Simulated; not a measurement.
# NaSrYWO6 (F-43m): the gap up the ladder of methods

Aim: the gap of NaSrYWO6 (F-43m) at several levels of theory on one structure, with the time that each takes.

Main program and level: unnamed code; density functionals, hybrids and G0W0, plane waves, PAW.

### Step 1. The starting structure

Symmetry: F-43m, No. 216, cubic system. The conventional cell has a = 8.344 Å, b = 8.344 Å, c = 8.344 Å, α = 90.00°, β = 90.00°, γ = 90.00°. Na has 12 O at 2.95 Å nearest. Nearest to Sr lie 12 O at 2.95 Å. Nearest to Y lie 6 O at 2.23 Å. W has 6 O at 1.95 Å nearest. O has 1 W at 1.95 Å and 1 Y at 2.23 Å and 2 Sr at 2.95 Å and 2 Na at 2.95 Å nearest. Farther neighbours and most contacts between anions are not listed.

The cell and positions are those that the Materials Project relaxed with its own functionals (PBE, PBE+U or r2SCAN), kept fixed. At the settings of the band run the largest force is still 0.45 eV/Å. Spin-orbit coupling is left out unless a step names it.

### Step 2. LDA on the 6×6×6 mesh

This step: DFT, LDA, plane waves, PAW; PAW set soft_1.

input.yaml reads:

```yaml
crystal:
  lattice:
    - [0.0, 4.17201834, 4.17201834]
    - [4.17201834, 0.0, 4.17201834]
    - [4.17201834, 4.17201834, 0.0]
  atoms:
    - { symbol: Na, position: [0.25, 0.25, 0.25] }
    - { symbol: Sr, position: [0.75, 0.75, 0.75] }
    - { symbol: "Y", position: [0.5, 0.5, 0.5] }
    - { symbol: W, position: [0.0, 0.0, 0.0] }
    - { symbol: O, position: [0.76666543, 0.23333457, 0.23333457] }
    - { symbol: O, position: [0.23333457, 0.76666543, 0.76666543] }
    - { symbol: O, position: [0.76666543, 0.76666543, 0.23333457] }
    - { symbol: O, position: [0.23333457, 0.23333457, 0.76666543] }
    - { symbol: O, position: [0.23333457, 0.76666543, 0.23333457] }
    - { symbol: O, position: [0.76666543, 0.23333457, 0.76666543] }
kpoints:
  mp_grid: { grid: [6, 6, 6] }
  band_path:
    path:
      - [0.0, 0.0, 0.0]
      - [-0.5, -0.5, 0.0]
      - [-0.375, -0.375, 0.25]
      - [-0.375, 0.0, 0.375]
      - [0.0, 0.0, 0.5]
      - [-0.5, -0.25, 0.25]
      - [-0.25, -0.25, 0.0]
    npoints: 1
hamiltonian:
  xc: lda
  pseudopotentials: { kind: paw, paw: { folder: soft_1 }, xc_functional: pbe }
scf:
  occupations: { method: fixed }
  n_extra_bands: 7
output:
  eigenvalues: true
  forces: true
  stress: true
```

Run with:

```bash
dft run input.yaml --threads 2 --pin off --max-ram 92160MiB --backend cuda --events-out ev --progress --plain --runs-dir out --devices 1 --max-vram 13GiB
```

Numbers of over 12 decimals in the logs are rounded to 6 here.

Log:

```text
scf.n_extra_bands = 7 over 40 filled bands (N_el = 80.0): the run solves 47 bands
GPUs: using 1 of 1 available (devices: 1).
Engine: dft, x86_64-unknown-linux-gnu
Pseudopotentials: kind: paw
Pseudopotential: Na, paw, valence charge 9, recommended cutoff 420 eV (normal), soft_1/Na.paw
Pseudopotential: Sr, paw, valence charge 10, recommended cutoff 420 eV (normal), soft_1/Sr.paw
Pseudopotential: Y, paw, valence charge 11, recommended cutoff 420 eV (normal), soft_1/Y.paw
Pseudopotential: W, paw, valence charge 14, recommended cutoff 420 eV (normal), soft_1/W.paw
Pseudopotential: O, paw, valence charge 6, recommended cutoff 420 eV (normal), soft_1/O.paw
Functional definition: SPW92
  exchange = slater_x
  correlation = pw_c
device memory: the entry about to start is reckoned to put 2.5 GiB on a device that reports 56.8 GiB free (of which the cap on the GPU budget leaves the run 13.0 GiB)
GPU FFT provider: cuFFT
GPU libraries: cuBLAS 13.8.2, cuFFT 12.4.0, cuSOLVER 12.3.4
Crystal: 10 atoms, lattice volume = 145.234 Å³
Basis set: ecut = 420 eV, 2741 PW (Γ)
Bands: 47, of which v1, the nominal top of the filled ones, is band 40 counted from 1 (39 counted from 0)
Symmetry: 24 space group operations
Space group: F-43m (ITA 216), of the structure as read, at distance tolerance 5.3e-5 Å
k-points: 16 of 216 (time reversal used)
Non-local potential: Na, projectors of the file, l = 0: 3, l = 1: 2, l = 2: 1
Non-local potential: Sr, projectors of the file, l = 0: 3, l = 1: 2, l = 2: 2
Non-local potential: Y, projectors of the file, l = 0: 3, l = 1: 2, l = 2: 2, l = 3: 1
Non-local potential: W, projectors of the file, l = 0: 3, l = 1: 2, l = 2: 2, l = 3: 1
Non-local potential: O, projectors of the file, l = 0: 2, l = 1: 2, l = 2: 1
PAW form: soft (Blöchl's): semilocal exchange-correlation on the pseudo side does not see the compensation charge
PAW frozen core: Na, regenerated for the run's functional, and the local potential with it (the file was generated under x = pbe(κ = 0.804, μ = 0.219515), c = pbe(β = 0.066725))
PAW frozen core: Sr, regenerated for the run's functional, and the local potential with it (the file was generated under x = pbe(κ = 0.804, μ = 0.219515), c = pbe(β = 0.066725))
PAW frozen core: Y, regenerated for the run's functional, and the local potential with it (the file was generated under x = pbe(κ = 0.804, μ = 0.219515), c = pbe(β = 0.066725))
PAW frozen core: W, regenerated for the run's functional, and the local potential with it (the file was generated under x = pbe(κ = 0.804, μ = 0.219515), c = pbe(β = 0.066725))
PAW frozen core: O, regenerated for the run's functional, and the local potential with it (the file was generated under x = pbe(κ = 0.804, μ = 0.219515), c = pbe(β = 0.066725))
PAW one-centre angular grid: Na, 110 points (default); XC on 64 Gauss nodes
PAW one-centre angular grid: Sr, 110 points (default); XC on 64 Gauss nodes
PAW one-centre angular grid: Y, 590 points (default); XC on 64 Gauss nodes
PAW one-centre angular grid: W, 590 points (default); XC on 64 Gauss nodes
PAW one-centre angular grid: O, 110 points (default); XC on 64 Gauss nodes
Initial density: superposition of atomic densities (chi_scale 0.1, normalization cell, long waves kept (reshape's long-wave potential 0.02 eV rms))
Initial wavefunctions: pseudopotential atomic-orbital guess
GPU buffer pool allocated for 64000 grid points (all kernels)
GPU transforms: local potential and band sums: pruned to the plane-wave sphere, on 40×40×40
Functional: x = slater, c = lda
SCF iter   1: F=—  HF=-22137.337987 eV  |F-HF|=—  |Δ(HF+E_count)|=         —  Δρ=8.30e-2  dr2=2.49e1  ethr=3.10e-3  ⟨swp⟩=6.2  Hψ=2814  notcnv=0  defer=66
preconditioner: auto → Resta (q_TF=auto, 2.470 Å⁻¹)  ε∞=4.1  [insulator: Δε(μ)=2.899 eV  Ē_g=13.512 eV  n_scr=26 (ndim 8)  ℏωp=23.9 eV  f_vac=0.000  ε∞_Penn≈4.1]
SCF iter   2: F=—  HF=-22131.181332 eV  |F-HF|=—  |Δ(HF+E_count)|=    6.16e0  Δρ=3.09e-2  dr2=1.57e0  ethr=3.10e-3  ⟨swp⟩=4.6  Hψ=1967  notcnv=0  defer=69
SCF iter   3: F=—  HF=-22130.801213 eV  |F-HF|=—  |Δ(HF+E_count)|=   3.80e-1  Δρ=1.21e-2  dr2=2.15e-1  ethr=1.97e-3  ⟨swp⟩=3.0  Hψ=1318  notcnv=0  defer=69
SCF iter   4: F=—  HF=-22130.768486 eV  |F-HF|=—  |Δ(HF+E_count)|=   3.27e-2  Δρ=7.70e-3  dr2=6.62e-2  ethr=2.69e-4  ⟨swp⟩=2.5  Hψ=1306  notcnv=0  defer=74
SCF iter   5: F=—  HF=-22130.756573 eV  |F-HF|=—  |Δ(HF+E_count)|=   1.19e-2  Δρ=1.99e-3  dr2=6.59e-3  ethr=8.27e-5  ⟨swp⟩=2.3  Hψ=1168  notcnv=0  defer=72
SCF iter   6: F=—  HF=-22130.756437 eV  |F-HF|=—  |Δ(HF+E_count)|=   1.35e-4  Δρ=9.54e-4  dr2=2.27e-3  ethr=8.24e-6  ⟨swp⟩=3.0  Hψ=1414  notcnv=0  defer=73
SCF iter   7: F=—  HF=-22130.756062 eV  |F-HF|=—  |Δ(HF+E_count)|=   3.76e-4  Δρ=3.86e-4  dr2=3.63e-4  ethr=2.84e-6  ⟨swp⟩=2.0  Hψ=1039  notcnv=0  defer=72
SCF iter   8: F=—  HF=-22130.755952 eV  |F-HF|=—  |Δ(HF+E_count)|=   1.09e-4  Δρ=7.47e-5  dr2=1.40e-5  ethr=4.54e-7  ⟨swp⟩=2.0  Hψ=793  notcnv=0  defer=67
SCF iter   9: F=—  HF=-22130.755870 eV  |F-HF|=—  |Δ(HF+E_count)|=   8.21e-5  Δρ=1.26e-5  dr2=4.65e-7  ethr=1.76e-8  ⟨swp⟩=2.2  Hψ=1280  notcnv=0  defer=64
SCF iter  10: F=-22130.755870 eV  HF=-22130.755870 eV  |F-HF|=1.26e-8  |Δ(HF+E_count)|=   2.02e-7  Δρ=3.36e-6  dr2=3.00e-8  ethr=1.25e-10  ⟨swp⟩=17.4  Hψ=4869  notcnv=0
SCF 1 converged in 10 iterations: F = -22130.755870 eV  dr2 = 3.00e-8
[...]
device memory: the entry about to start is reckoned to put 1.7 GiB on a device that reports 56.8 GiB free (of which the cap on the GPU budget leaves the run 13.0 GiB)
NSCF: frozen V_eff on 7 k-points
SCF converged after 10 iterations
Free energy (F): -22130.755870 eV
Harris-Foulkes:  -22130.755870 eV  (|F-HF|=1.26e-8)
Internal energy: -22130.755870 eV  (E = F + TS)
E sigma→0 (E₀):  -22130.755870 eV
Fermi energy:    6.888742 eV
--- Per-component energies (eV) ---
  E_band       = -692.643810
  E_kinetic    = 2076.220032
  E_local      = -5862.625985  (includes V_loc(G=0)·N_el)
  E_nonlocal   = 850.100568
  E_hartree    = 2018.771131
  E_xc         = -1072.811341
  E_vxc        = -1179.380156  (∫ρ·V_xc dr)
  E_paw        = -14813.515460  (= ΣΔE_a)
  E_vpaw       = -614.503909  (= ΣTr[D̂ρ^β])
  E_aug_tail   = 0.004912  (compensation charges beyond the density's cutoff)
  E_ewald      = -5328.529115
  E_core_change = 1.629388  (= ΣΔE_core)
  E_smearing   = -0.000000  (= −TS)
  E_closure    = 0.000000  (closes the sum)
  Σ components = -22130.755870   (vs F -22130.755870, Δ=0.00e0)
--- Forces (eV/Å), atoms counted from 1 ---
  atom   1  Na    -0.00000000     0.00000000     0.00000000
  atom   2  Sr     0.00000000    -0.00000000     0.00000000
  atom   3  Y     -0.00000000     0.00000000     0.00000000
  atom   4  W      0.00000000     0.00000000    -0.00000000
  atom   5  O     -0.72529555    -0.00000000    -0.00000000
  atom   6  O      0.72529555     0.00000000    -0.00000000
  atom   7  O     -0.00000000     0.00000000     0.72529555
  atom   8  O      0.00000000    -0.00000000    -0.72529555
  atom   9  O      0.00000000    -0.72529555    -0.00000000
  atom  10  O     -0.00000000     0.72529555     0.00000000
  max |Σ_I F_I| component: 3.34e-16 eV/Å
--- Stress (GPa, compression-positive) ---
      -11.179613      -0.000000      -0.000000
        0.000000     -11.179613       0.000000
       -0.000000       0.000000     -11.179613
  P = ⅓ Tr σ = -11.1796 GPa (-111.796 kbar)
--- Band table (eV; the first three rows and the last of 16) ---
  k-point 0: bands = [... 36 lower, 6.2915, 6.8887, 6.8887, 6.8887, 9.2446, 9.2446, 9.2446, 10.8519, ... 3 higher]
  k-point 1: bands = [... 36 lower, 6.1130, 6.7720, 6.7720, 6.8279, 9.4359, 9.5132, 9.5132, 11.2394, ... 3 higher]
  k-point 2: bands = [... 36 lower, 6.0390, 6.5209, 6.5209, 6.6812, 9.7929, 9.9978, 9.9978, 12.1246, ... 3 higher]
  k-point 15: bands = [... 36 lower, 5.7668, 5.9635, 6.1241, 6.6915, 9.6705, 10.4081, 10.7014, 13.2660, ... 3 higher]
```

Wall time 8.2 s (1 × NVIDIA H100 80GB HBM3 (shared by 6 runs) with 2 threads of AMD EPYC 7R13 (Zen 3), shared host); peak memory 0.97 GiB.

Numbers from this step:

```yaml
pressure: -11.18 GPa
gap: 2.321 eV
valence_top_at: Γ
conduction_bottom_at: X
least_direct_gap: 2.346 eV
```

The gap is indirect, with the least direct gap 0.03 eV higher. The pressure of -11 GPa says that this functional would shrink the cell; it is kept.

### Step 3. PBEsol on the 6×6×6 mesh

This step: DFT, PBEsol, plane waves, PAW; PAW set soft_1.

Edit input.yaml of step 2 so:

```diff
@@ -29,3 +29,3 @@
 hamiltonian:
-  xc: lda
+  xc: pbesol
   pseudopotentials: { kind: paw, paw: { folder: soft_1 }, xc_functional: pbe }
```

Log:

```text
[...]
GPUs: using 1 of 1 available (devices: 1).
[...]
GPU FFT provider: cuFFT
GPU libraries: cuBLAS 13.8.2, cuFFT 12.4.0, cuSOLVER 12.3.4
Crystal: 10 atoms, lattice volume = 145.234 Å³
Basis set: ecut = 420 eV, 2741 PW (Γ), exchange–correlation on 80×80×80 points (8 copies of the dense FFT grid, shifted against one another)
Bands: 47, of which v1, the nominal top of the filled ones, is band 40 counted from 1 (39 counted from 0)
Symmetry: 24 space group operations
[...]
k-points: 16 of 216 (time reversal used)
[...]
GPU buffer pool allocated for 64000 grid points (all kernels)
[...]
SCF iter   1: F=—  HF=-22404.028875 eV  |F-HF|=—  |Δ(HF+E_count)|=         —  Δρ=8.37e-2  dr2=2.49e1  ethr=3.10e-3  ⟨swp⟩=6.2  Hψ=2810  notcnv=0  defer=66
[...]
atom   5  O     -0.59440242    -0.00000000    -0.00000000
  atom   6  O      0.59440242     0.00000000    -0.00000000
  atom   7  O     -0.00000000     0.00000000     0.59440242
  atom   8  O      0.00000000    -0.00000000    -0.59440242
  atom   9  O      0.00000000    -0.59440242    -0.00000000
  atom  10  O     -0.00000000     0.59440242     0.00000000
  max |Σ_I F_I| component: 3.34e-16 eV/Å
--- Stress (GPa, compression-positive) ---
       -7.341269       0.000000      -0.000000
       -0.000000      -7.341269       0.000000
       -0.000000       0.000000      -7.341269
  P = ⅓ Tr σ = -7.3413 GPa (-73.413 kbar)
--- Band table (eV; the first three rows and the last of 16) ---
  k-point 0: bands = [... 36 lower, 6.5537, 7.1449, 7.1449, 7.1449, 9.5535, 9.5535, 9.5535, 11.2323, ... 3 higher]
  k-point 1: bands = [... 36 lower, 6.3742, 7.0290, 7.0290, 7.0842, 9.7455, 9.8200, 9.8200, 11.6199, ... 3 higher]
  k-point 2: bands = [... 36 lower, 6.2975, 6.7794, 6.7794, 6.9377, 10.1067, 10.3035, 10.3035, 12.4990, ... 3 higher]
  k-point 15: bands = [... 36 lower, 6.0286, 6.2277, 6.3867, 6.9490, 9.9816, 10.7124, 11.0013, 13.5554, ... 3 higher]
[key lines of the parts left out:]
SCF converged after 10 iterations
Free energy (F): -22397.654556 eV
Fermi energy:    7.144895 eV
```

Elapsed: 7.8 s, on 1 × NVIDIA H100 80GB HBM3 (shared by 6 runs) with 2 threads; peak memory 0.97 GiB.

Numbers from this step:

```yaml
pressure: -7.341 GPa
gap: 2.380 eV
valence_top_at: Γ
conduction_bottom_at: X
least_direct_gap: 2.402 eV
```

The gap stands +0.06 eV against LDA.

### Step 4. PBE on the 6×6×6 mesh

This step: DFT, PBE, plane waves, PAW; PAW set soft_1.

Edit input.yaml of step 3 so:

```diff
@@ -20,15 +20,10 @@
     path:
-      - [0.0, 0.0, 0.0]
-      - [-0.5, -0.5, 0.0]
-      - [-0.375, -0.375, 0.25]
-      - [-0.375, 0.0, 0.375]
-      - [0.0, 0.0, 0.5]
-      - [-0.5, -0.25, 0.25]
-      - [-0.25, -0.25, 0.0]
-    npoints: 1
+      - [[0.0, 0.0, 0.0], [-0.5, -0.5, 0.0], [-0.375, -0.375, 0.25]]
+      - [[-0.375, 0.0, 0.375], [0.0, 0.0, 0.0], [0.0, 0.0, 0.5], [-0.5, -0.25, 0.25], [-0.5, -0.5, 0.0]]
+    npoints: 10
 hamiltonian:
-  xc: pbesol
-  pseudopotentials: { kind: paw, paw: { folder: soft_1 }, xc_functional: pbe }
+  xc: pbe
+  pseudopotentials: { kind: paw, paw: { folder: soft_1 } }
 scf:
-  occupations: { method: fixed }
+  occupations: { method: fermi_dirac, width: 0.02 }
   n_extra_bands: 7
@@ -38 +33,5 @@
   stress: true
+  write_density: true
+  write_potential: true
+  elf: true
+  volumetric_format: npy
```

Log:

```text
[...]
GPUs: using 1 of 1 available (devices: 1).
[...]
GPU FFT provider: cuFFT
GPU libraries: cuBLAS 13.8.2, cuFFT 12.4.0, cuSOLVER 12.3.4
Crystal: 10 atoms, lattice volume = 145.234 Å³
Basis set: ecut = 420 eV, 2741 PW (Γ), exchange–correlation on 80×80×80 points (8 copies of the dense FFT grid, shifted against one another)
[...]
k-point 0: bands = [... 36 lower, 6.6947, 7.2817, 7.2817, 7.2817, 9.7646, 9.7646, 9.7646, 11.4812, ... 3 higher]
  k-point 1: bands = [... 36 lower, 6.5184, 7.1682, 7.1682, 7.2220, 9.9515, 10.0226, 10.0226, 11.8622, ... 3 higher]
  k-point 2: bands = [... 36 lower, 6.4464, 6.9232, 6.9232, 7.0778, 10.3045, 10.4930, 10.4930, 12.7303, ... 3 higher]
  k-point 15: bands = [... 36 lower, 6.1828, 6.3755, 6.5389, 7.0896, 10.1784, 10.8875, 11.1662, 13.7449, ... 3 higher]
[key lines of the parts left out:]
SCF converged after 10 iterations
Free energy (F): -22681.782469 eV
Fermi energy:    8.507345 eV
P = ⅓ Tr σ = -3.1557 GPa (-31.557 kbar)
```

Elapsed: 8.9 s, on 1 × NVIDIA H100 80GB HBM3 (shared by 6 runs) with 2 threads; peak memory 1 GiB.

Numbers from this step:

| Item | Value |
| --- | --- |
| pressure | -3.156 GPa |
| gap | 2.454 eV |
| valence top at | Γ |
| conduction bottom at | X |
| least direct gap | 2.477 eV |

The gap stands +0.13 eV against LDA.

### Step 5. PBE+SOC on the 6×6×6 mesh

Spin-orbit coupling can split or shift the edges; a non-collinear run measures by how much.

This step: DFT, PBE with spin-orbit coupling, plane waves, PAW; PAW set soft_1.

Edit input.yaml of step 4 so:

```diff
@@ -20,11 +20,19 @@
     path:
-      - [[0.0, 0.0, 0.0], [-0.5, -0.5, 0.0], [-0.375, -0.375, 0.25]]
-      - [[-0.375, 0.0, 0.375], [0.0, 0.0, 0.0], [0.0, 0.0, 0.5], [-0.5, -0.25, 0.25], [-0.5, -0.5, 0.0]]
-    npoints: 10
+      - [0.0, 0.0, 0.0]
+      - [-0.5, -0.5, 0.0]
+      - [-0.375, -0.375, 0.25]
+      - [-0.375, 0.0, 0.375]
+      - [0.0, 0.0, 0.5]
+      - [-0.5, -0.25, 0.25]
+      - [-0.25, -0.25, 0.0]
+    npoints: 1
 hamiltonian:
   xc: pbe
-  pseudopotentials: { kind: paw, paw: { folder: soft_1 } }
+  pseudopotentials: { kind: paw_fr, paw: { folder: soft_1 } }
 scf:
-  occupations: { method: fermi_dirac, width: 0.02 }
-  n_extra_bands: 7
+  occupations: { method: fixed }
+  n_extra_bands: 14
+magnetization:
+  noncollinear: true
+  spin_orbit: true
 output:
@@ -33,5 +41 @@
   stress: true
-  write_density: true
-  write_potential: true
-  elf: true
-  volumetric_format: npy
```

Log:

```text
[...]
GPUs: using 1 of 1 available (devices: 1).
[...]
non-collinear run that drives no moment, with spin-orbit: no starting moment large enough to seed its density (crystal.atoms[].spin), no starting occupations that ask for one, no magnetisation constraint and no magnetic field, so the semilocal B_xc is pinned to zero
[...]
k-point 1: bands = [... 76 lower, 7.1728, 7.1728, 7.2207, 7.2207, 9.8492, 9.8492, 9.9055, 9.9086, ... 10 higher]
  k-point 2: bands = [... 76 lower, 6.9296, 6.9301, 7.0758, 7.0758, 10.2154, 10.2154, 10.3727, 10.3758, ... 10 higher]
  k-point 15: bands = [... 76 lower, 6.5362, 6.5402, 7.0868, 7.0880, 10.1362, 10.1586, 10.8291, 10.8369, ... 10 higher]
[key lines of the parts left out:]
SCF converged after 10 iterations
Magnetization: |M| = 0.0000 μB,  M = (+0.0000, +0.0000, +0.0000) μB
Free energy (F): -22707.773918 eV
Fermi energy:    7.285170 eV
P = ⅓ Tr σ = -3.2256 GPa (-32.256 kbar)
```

Elapsed: 6.7 s, on 1 × NVIDIA H100 80GB HBM3 (shared by 6 runs) with 2 threads; peak memory 1.1 GiB; 8.2 s of CPU time.

This step gave:

```yaml
pressure: -3.226 GPa
gap: 2.362 eV
valence_top_at: Γ
conduction_bottom_at: Γ
least_direct_gap: 2.362 eV
```

The gap stands −0.09 eV against PBE, and the conduction bottom moves to Γ.

### Step 6. r2SCAN on the 6×6×6 mesh

r2SCAN sits between gradient functionals and hybrids in what it does to gaps, at little more than semilocal cost.

This step: DFT, r2SCAN, plane waves, PAW; PAW set soft_1.

Edit input.yaml of step 5 so:

```diff
@@ -29,10 +29,7 @@
 hamiltonian:
-  xc: pbe
-  pseudopotentials: { kind: paw_fr, paw: { folder: soft_1 } }
+  xc: r2scan
+  pseudopotentials: { kind: paw, paw: { folder: soft_1 } }
 scf:
   occupations: { method: fixed }
-  n_extra_bands: 14
-magnetization:
-  noncollinear: true
-  spin_orbit: true
+  n_extra_bands: 7
 output:
```

Log:

```text
[...]
GPUs: using 1 of 1 available (devices: 1).
[...]
GPU FFT provider: cuFFT
GPU libraries: cuBLAS 13.8.2, cuFFT 12.4.0, cuSOLVER 12.3.4
Crystal: 10 atoms, lattice volume = 145.234 Å³
Basis set: ecut = 500 eV, 3695 PW (Γ), exchange–correlation on 180×180×180 points (64 copies of the dense FFT grid, shifted against one another)
[...]
k-point 0: bands = [... 36 lower, 6.2983, 6.9124, 6.9124, 6.9124, 9.7560, 9.7560, 9.7560, 11.7998, ... 3 higher]
  k-point 1: bands = [... 36 lower, 6.1231, 6.7983, 6.7983, 6.8508, 9.9375, 10.0017, 10.0017, 12.1771, ... 3 higher]
  k-point 2: bands = [... 36 lower, 6.0516, 6.5492, 6.5492, 6.7013, 10.2819, 10.4540, 10.4540, 13.0497, ... 3 higher]
  k-point 15: bands = [... 36 lower, 5.7901, 5.9827, 6.1632, 6.7171, 10.1502, 10.8359, 11.1060, 14.0088, ... 3 higher]
[key lines of the parts left out:]
SCF converged after 10 iterations
Free energy (F): -22726.571638 eV
Fermi energy:    6.912356 eV
P = ⅓ Tr σ = -6.7658 GPa (-67.658 kbar)
```

The job ended after 5.9 s (1 × NVIDIA H100 80GB HBM3 (shared by 6 runs) with 2 threads; peak memory 1.2 GiB).

Numbers from this step:

- pressure: -6.766 GPa
- gap: 2.814 eV
- valence top at: Γ
- conduction bottom at: X
- least direct gap: 2.838 eV

The gap stands +0.49 eV against LDA.

[end of part 1 of 2]

[Paths, hosts, dates, memory and timing lines, banners, echoed tables and standing remarks are left out of the program output.]

[Logs are printed without paths, hosts, clocks, repeated set-up lines and the standing remarks that a program may print on its own settings, such as how far it seeks lower states.]

[Runs of the session that timed out or met a known fault of the program may be left out.]

[Cells called generated may have been cut or substituted from an entry of the Crystallography Open Database or the Materials Project.]

[Hosts, paths, dates, database ids (printed as entryN), source tags and the programs' standing remarks are cut or masked in the printed files.]
